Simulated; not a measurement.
# Charge state +1 of Hf_Al in AlN (P6_3mc), part 2 of 2

One charge state (+1) of a substitutional impurity in AlN (P6_3mc), run in a cell of 72 host atoms with 1 Al taken out and 1 Hf put in.

Plane-wave PAW DFT, r2SCAN; relaxation and single points of a defect supercell at fixed charge in a uniform background.

So far: Starting point; Relaxation, r2SCAN.

### Step 2. Relaxation, r2SCAN (continued)

Level of this step: plane-wave PAW DFT, r2SCAN; relaxation of all atoms of a defect supercell at fixed charge in a uniform background; PAW set soft_1.

Relaxation path:

| step | energy less that of the first step (eV) | largest force component (eV/Å) |
| --- | --- | --- |
| 1 | 0.0000 | 4.8539 |
| 2 | -2.9015 | 1.0096 |
| 3 | -3.6120 | 0.0875 |
| 4 | -3.6064 | 0.2130 |
| 5 | -3.6147 | 0.0158 |

Relaxation step 4 was tried and not accepted.

The atoms that moved most (Å, from the sites as typed, ahead of the random displacement, the mean shift of all atoms taken out):

| atom | dx | dy | dz | length |
| --- | --- | --- | --- | --- |
| N35 | 0.114 | -0.065 | -0.051 | 0.141 |
| N43 | -0.005 | 0.131 | -0.050 | 0.141 |
| N11 | -0.115 | -0.062 | -0.050 | 0.140 |
| N40 | 0.003 | -0.001 | 0.092 | 0.092 |
| Al33 | 0.041 | -0.024 | -0.057 | 0.074 |
| Al41 | -0.001 | 0.045 | -0.055 | 0.071 |
| Al9 | -0.039 | -0.022 | -0.055 | 0.071 |
| Al37 | 0.030 | -0.017 | 0.053 | 0.063 |

The largest force component ends at 0.0158 eV/Å, within the tolerance of 0.02 eV/Å. The energy fell by 3.61 eV, counted from the randomly displaced start.

Neighbours of Hf34 at the end:

| atom | distance (Å) |
| --- | --- |
| N35 | 2.010 |
| N11 | 2.015 |
| N43 | 2.016 |
| N40 | 2.039 |
| N36 | 2.968 |
| Al33 | 3.101 |
| Al9 | 3.101 |
| Al41 | 3.102 |
| Al26 | 3.153 |
| Al58 | 3.153 |
| Al2 | 3.155 |
| Al66 | 3.155 |
| Al10 | 3.158 |
| Al42 | 3.158 |

### Step 3. Single point on the relaxed structure

The relaxed structure is kept and the sampling changed to a 2×2×2 shifted mesh. This run also reports how far each state near the gap is spread.

The sampling is now a 2×2×2 shifted mesh.

qp1.point/input.yaml reads:

```yaml
crystal:
  checkpoint: "../qp1.relax.run"
  host: checkpoint
total_charge: 1
basis:
  ecutwfc: 500
  xc_grid: 2
hamiltonian:
  xc: r2scan
  pseudopotentials: { kind: paw, paw: { folder: soft_1 } }
kpoints:
  mp_grid: { grid: [2, 2, 2], shift: [0.5, 0.5, 0.5] }
scf:
  occupations: { method: fermi_dirac, width: 0.01 }
  max_iter: 80
output:
  forces: true
  eigenvalues: true
  charged_corrections:
    epsilon: [4.49, 4.49, 4.72]
    static_epsilon: [8.15, 8.15, 9.65]
    defect_position: [0.444444, 0.555556, 0.499602]
  eigenstates: { localisation: true }
  populations: true
  band_densities: [{ bands: [v1, v1] }, { bands: [c1, c1] }]
  write_density: true
  write_potential: true
  volumetric_format: npy
checkpoint:
  read: "../qp1.relax.run"
  write: "../qp1.point.run"
  compress: false
  write_wavefunctions: false
  write_every: 100000
```

The run is started by

```sh
$ dft run input.yaml --threads 4 --pin off --max-ram 7536MiB --backend cpu --events-out ev --progress --plain --runs-dir out
```

Numbers of over 12 decimals in the logs are rounded to 6 here.

Log:

```text
[...]
crystal.checkpoint: the structure is that of <dir>, a `relax` run, at its step 5: its result, under r2scan at a charge of 1 e; 72 atoms read, 0 with a starting moment; crystal.structure_sha256 for this input is
[...]
Crystal: 72 atoms, lattice volume = 748.907 Å³
Basis set: ecut = 500 eV, 18913 PW (Γ), exchange–correlation on 144×144×150 points (8 copies of the dense FFT grid, shifted against one another)
Bands: 227, of which v1, the nominal top of the filled ones, is band 155 counted from 1 (154 counted from 0)
Symmetry: 1 space group operations
[...]
k-points: 4 of 8 (time reversal used)
[...]
Stability of the state it starts from, as read at its close in the unpolarized treatment: not read negative (Ritz values of 1 − χ₀K, real part plus size of imaginary part, from 0.98 to 1.4, by its mixing steps under no symmetry)
[...]
SCF iter   6: F=-48627.967633 eV  HF=-48627.967633 eV  |F-HF|=3.54e-8  |Δ(HF+E_count)|=   2.15e-7  Δρ=2.91e-6  dr2=4.74e-8  dr2_τ=5.60e-9  ethr=3.23e-11  ⟨swp⟩=10.8  Hψ=6302  notcnv=0
SCF 1 converged in 6 iterations: F = -48627.967633 eV  dr2 = 4.74e-8
[...]
SCF converged after 6 iterations
Free energy (F): -48627.967633 eV
[...]
Internal energy: -48627.967633 eV  (E = F + TS)
E sigma→0 (E₀):  -48627.967633 eV
Fermi energy:    9.720905 eV
[...]
--- Forces (eV/Å), atoms counted from 1 ---
  atom   1  Al     0.03185904    -0.00995284    -0.03028821
  atom   2  Al     0.01592589     0.02190039    -0.00175054
  [... 8 atoms left out ...]
  atom  11  N      0.05916419    -0.03932011     0.03342037
  [... 1 atom left out ...]
  atom  13  Al     0.03933112    -0.01022791    -0.02582691
  [... 20 atoms left out ...]
  atom  34  Hf    -0.09149158     0.05983769    -0.06903141
  atom  35  N      0.05561279    -0.03236237     0.02954093
  atom  36  N     -0.04967089     0.03011879     0.04824457
  atom  37  Al     0.01424218    -0.01020404    -0.02173260
  [... 2 atoms left out ...]
  atom  40  N     -0.03757087     0.01417347     0.02389383
  atom  41  Al     0.03263639    -0.00032552    -0.03652353
  [... 1 atom left out ...]
  atom  43  N      0.06812316    -0.03057543     0.03103182
  [... 1 atom left out ...]
  atom  45  Al     0.02425156    -0.03365208    -0.02360250
  [... 27 atoms left out ...]
  max |Σ_I F_I| component: 1.40e-2 eV/Å
[...]
F Makov-Payne    = n/a  (the rows are of the electrons' constant alone; dft place-levels tells what screens the charge)
[...]
--- Band table (eV) ---
[...]
[... further k-points left out ...]
--- Löwdin populations: 72 sites ---
  site symbol       q [e]
     0     Al      1.8532
     1     Al      1.8645
  [... 8 atoms left out ...]
    10      N      5.9436
  [... 1 atom left out ...]
    12     Al      1.8687
  [... 20 atoms left out ...]
    33     Hf     24.7583
    34      N      5.9418
    35      N      6.0493
    36     Al      1.8688
  [... 2 atoms left out ...]
    39      N      5.9458
    40     Al      1.8610
  [... 1 atom left out ...]
    42      N      5.9435
  [... 1 atom left out ...]
    44     Al      1.8686
  [... 27 atoms left out ...]
  spilling = 0.007715 (of n_electrons = 310.000000)
--- Band densities, each state counted as filled ---
  window                                       electrons  max residual (eV)  cut levels
  bands: [v1, v1]                               2.000000             1.7e-9           0
  bands: [c1, c1]                               2.000000             6.2e-5           0
```

Elapsed: 92 s, on 4 threads of Arm Neoverse V1, shared host; peak memory 4.2 GiB.

Under r2SCAN at a 2×2×2 shifted mesh the largest force component on this structure is 0.09 eV/Å.

From eigenstates.tsv, first k-point; energies on the run's zero. The participation number counts the atoms that a state is spread over, of 72; bands count from 0.

```csv
spin,band,energy (eV),occupation,participation,largest share on,share
both,149,6.721,2.00,38.5,N39,0.05
both,150,6.763,2.00,40.5,N51,0.05
both,151,6.903,2.00,41.0,N36,0.05
both,152,6.910,2.00,40.7,N7,0.04
both,153,6.978,2.00,38.1,N63,0.04
both,154,7.073,2.00,41.9,N24,0.04
both,155,12.352,0.00,8.0,Hf34,0.32
both,156,12.432,0.00,5.8,Hf34,0.39
both,157,12.592,0.00,5.4,Hf34,0.40
both,158,12.832,0.00,6.7,Hf34,0.36
both,159,13.085,0.00,21.1,Hf34,0.18
```

Under r2SCAN at the first k-point of a 2×2×2 shifted mesh, the highest filled state is spread over 42 of 72 atoms, and the lowest empty one, 5.28 eV above it, is spread over 8 of 72 atoms.

Löwdin populations of the atoms near the centre, and their excess over far atoms of the same element, which can also hold differences between inequivalent host sites (the log counts sites from 0):

```csv
atom,distance from the centre (Å),electrons,excess
Hf34,0.05,24.758,-
N40,1.99,5.946,-0.120
N43,2.03,5.944,-0.122
N35,2.03,5.942,-0.124
N11,2.03,5.944,-0.122
N36,3.01,6.049,-0.016
Al45,3.13,1.869,0.014
Al37,3.13,1.869,0.014
```

Smooth density of the highest filled band in the ac plane at fractional y = 0.556, through the centre, with atoms of Al and N and Hf within 0.45 Å of it.

Ten steps, logarithmic in the rise over the least value, from '0' (0.01 × 1e-2 Å⁻³) to '9' (4.59 × 1e-2 Å⁻³), each cell a mean:
```
21001333210001222210002343
10001233210000122100001332
20000123210000122100001333
10000012110000111100000232
12443100000110000123432011
35776310013443100246864201
36997410025664200258985211
25896310024553100257974200
26897410013432100258974100
14665300012221000146653100
11332100101221000013321111
21000112211332111100001233
20000122211222111100001233
10000122101221011100001232
20000122110110111100001333
10010011100100011001100222
13443100012332000124432000
35786410135664201257874211
36997310136875200258985311
25896310136875200247985200
36997310025764200258985200
25675200013443100146763100
12332001101210010013431111
21000223210001222110002343
```
Columns run along a (9.3 Å), rows up along c (10.0 Å). Atoms in or near the plane, at fractional coordinates: Al at (0.11, 0.50), N at (0.11, 0.19), Al at (0.11, 0.00), N at (0.11, 0.69), Hf at (0.44, 0.50), N at (0.44, 0.20), Al at (0.44, 0.00), N at (0.44, 0.70), Al at (0.78, 0.50), N at (0.78, 0.19), Al at (0.78, 0.00), N at (0.78, 0.69).

Smooth density of the lowest empty band in the ac plane at fractional y = 0.556, through the centre, with atoms of Al and N and Hf within 0.45 Å of it.

Values in Å⁻³, 13 rows by 16 columns, each cell a mean:
```
0.00 0.00 0.00 0.00 0.00 0.00 0.00 0.00 0.00 0.00 0.00 0.00 0.00 0.00 0.00 0.00
0.00 0.00 0.00 0.00 0.00 0.00 0.00 0.00 0.00 0.00 0.00 0.00 0.00 0.00 0.00 0.00
0.00 0.00 0.00 0.00 0.01 0.02 0.01 0.00 0.01 0.01 0.01 0.00 0.00 0.00 0.00 0.00
0.00 0.00 0.00 0.00 0.01 0.01 0.03 0.03 0.02 0.01 0.00 0.00 0.00 0.00 0.00 0.00
0.00 0.00 0.00 0.00 0.01 0.01 0.01 0.01 0.01 0.01 0.01 0.00 0.00 0.00 0.00 0.00
0.00 0.00 0.00 0.01 0.02 0.06 0.09 0.06 0.12 0.06 0.02 0.01 0.00 0.00 0.00 0.00
0.00 0.00 0.00 0.01 0.01 0.03 0.11 0.10 0.06 0.02 0.01 0.00 0.00 0.00 0.00 0.00
0.00 0.00 0.00 0.00 0.00 0.04 0.10 0.05 0.07 0.01 0.00 0.00 0.00 0.00 0.00 0.00
0.00 0.00 0.00 0.00 0.01 0.01 0.01 0.00 0.01 0.00 0.00 0.00 0.00 0.00 0.00 0.00
0.00 0.00 0.00 0.00 0.00 0.00 0.00 0.00 0.00 0.00 0.00 0.00 0.00 0.00 0.00 0.00
0.00 0.00 0.00 0.00 0.00 0.00 0.00 0.00 0.00 0.00 0.00 0.00 0.00 0.00 0.00 0.00
0.00 0.00 0.00 0.00 0.00 0.00 0.00 0.00 0.00 0.00 0.00 0.00 0.00 0.00 0.00 0.00
0.00 0.00 0.00 0.00 0.00 0.00 0.00 0.00 0.00 0.00 0.00 0.00 0.00 0.00 0.00 0.00
```
Columns run along a (9.3 Å), rows up along c (10.0 Å). Atoms in or near the plane, at fractional coordinates: Al at (0.11, 0.50), N at (0.11, 0.19), Al at (0.11, 0.00), N at (0.11, 0.69), Hf at (0.44, 0.50), N at (0.44, 0.20), Al at (0.44, 0.00), N at (0.44, 0.70), Al at (0.78, 0.50), N at (0.78, 0.19), Al at (0.78, 0.00), N at (0.78, 0.69).

Valence density in the ac plane at fractional y = 0.556, through the centre, with atoms of Al and N and Hf within 0.45 Å of it. It is the smooth field of the valence electrons, not physical close to the nuclei.

Ten steps, logarithmic in the rise over the least value, from '0' (0 e/Å³) to '9' (40 e/Å³), each cell a mean:
```
10000111110000111100000111
10000111110000111100000111
00000001000000001000000011
00000000000000000000000000
00000000001110000000000000
11222100012332100012221000
13443200023443100124442100
13444200023443100124442100
12332100012332100013331000
01121000001221000001211000
00000000014663100000000000
00000000137996200000000011
10000111137985211100000111
10000111113542111100000111
00000001000110001000000011
00000000000000000000000000
00000000000110000000000000
11222100012332100012221000
13443200123443100124442100
13444200023443100124442100
12332100012332100013332000
01121000001111000011211000
00000000000000000000000000
00000011100000011000000000
```
Columns run along a (9.3 Å), rows up along c (10.0 Å). Atoms in or near the plane, at fractional coordinates: Al at (0.11, 0.50), N at (0.11, 0.19), Al at (0.11, 0.00), N at (0.11, 0.69), Hf at (0.44, 0.50), N at (0.44, 0.20), Al at (0.44, 0.00), N at (0.44, 0.70), Al at (0.78, 0.50), N at (0.78, 0.19), Al at (0.78, 0.00), N at (0.78, 0.69).

From the caveats of place-levels on the r2SCAN run of this state at a 2×2×2 shifted mesh, each cut to its opening words:

- charge +1: it parts from the run at its places by a charge that spreads by about 1.6 Å along one vector (1.4 Å or more is wide), by its potential at epsilon [4.49, 4.49, [...]
- charge +1: its displacements don't fall off away from the defect: farther atoms stand 0.012 Å off the host's places

### Step 4. What came out

```json
{"charge": "+1", "total moment": "none, the run has no spin polarisation", "energy gained in the first finished relaxation of this state as set up": "3.61 eV, from the randomly displaced start", "largest displacement from the ideal sites": "0.14 Å", "neighbours of Hf34": "N 2.01, N 2.02, N 2.02, N 2.04, N 2.97, Al 3.10, Al 3.10, Al 3.10, Al 3.15, Al 3.15, Al 3.15, Al 3.16, Al 3.16, Al 3.16 Å", "move of Hf34 off its site": "0.05 Å", "highest filled state at the first k-point": "spread over 42 of 72 atoms", "lowest empty state at the first k-point": "5.28 eV above it, spread over 8 of 72 atoms"}
```

What this shows: At charge +1 the cell relaxes by 3.61 eV from its start (a figure that depends in part on that start) in its first finished relaxation; after the last one (r2SCAN) atoms stand up to 0.14 Å from the ideal sites; at the first k-point the highest filled state is spread over 42 of 72 atoms and the lowest empty one lies 5.28 eV above it. place-levels (r2SCAN) holds charge +1 at 0 μB, and puts (+1/0) at 4.31 eV above the valence top, with a gap of 4.88 eV. The energy fell by 3.615 eV from the randomly displaced start; against the sites as typed, N35 ends farthest off, by 0.14 Å, once the mean shift is taken out. Against a neutral run at the same places, place-levels reads the difference in charge as wide (1.63 Å where it is widest against the cell, wide from 1.40 Å); the carrier so read can be that of either run. Keep in mind: r2SCAN makes the gap too small and tends to spread out bound carriers; spin–orbit coupling, which can matter with heavy atoms, is left out.

[Logs are printed without paths, hosts, clocks, repeated set-up lines and the standing remarks that a program may print on its own settings, such as how far it seeks lower states.]

[Hosts, paths, dates, database ids (printed as entryN), source tags and the programs' standing remarks are cut or masked in the printed files.]

[A defect's name tells the site on which it was built; relaxed atoms can leave that site.]

[For some hosts the program warned that the k-mesh of the response run may be too coarse for force constants and the static dielectric constant; such warnings are not shown here.]
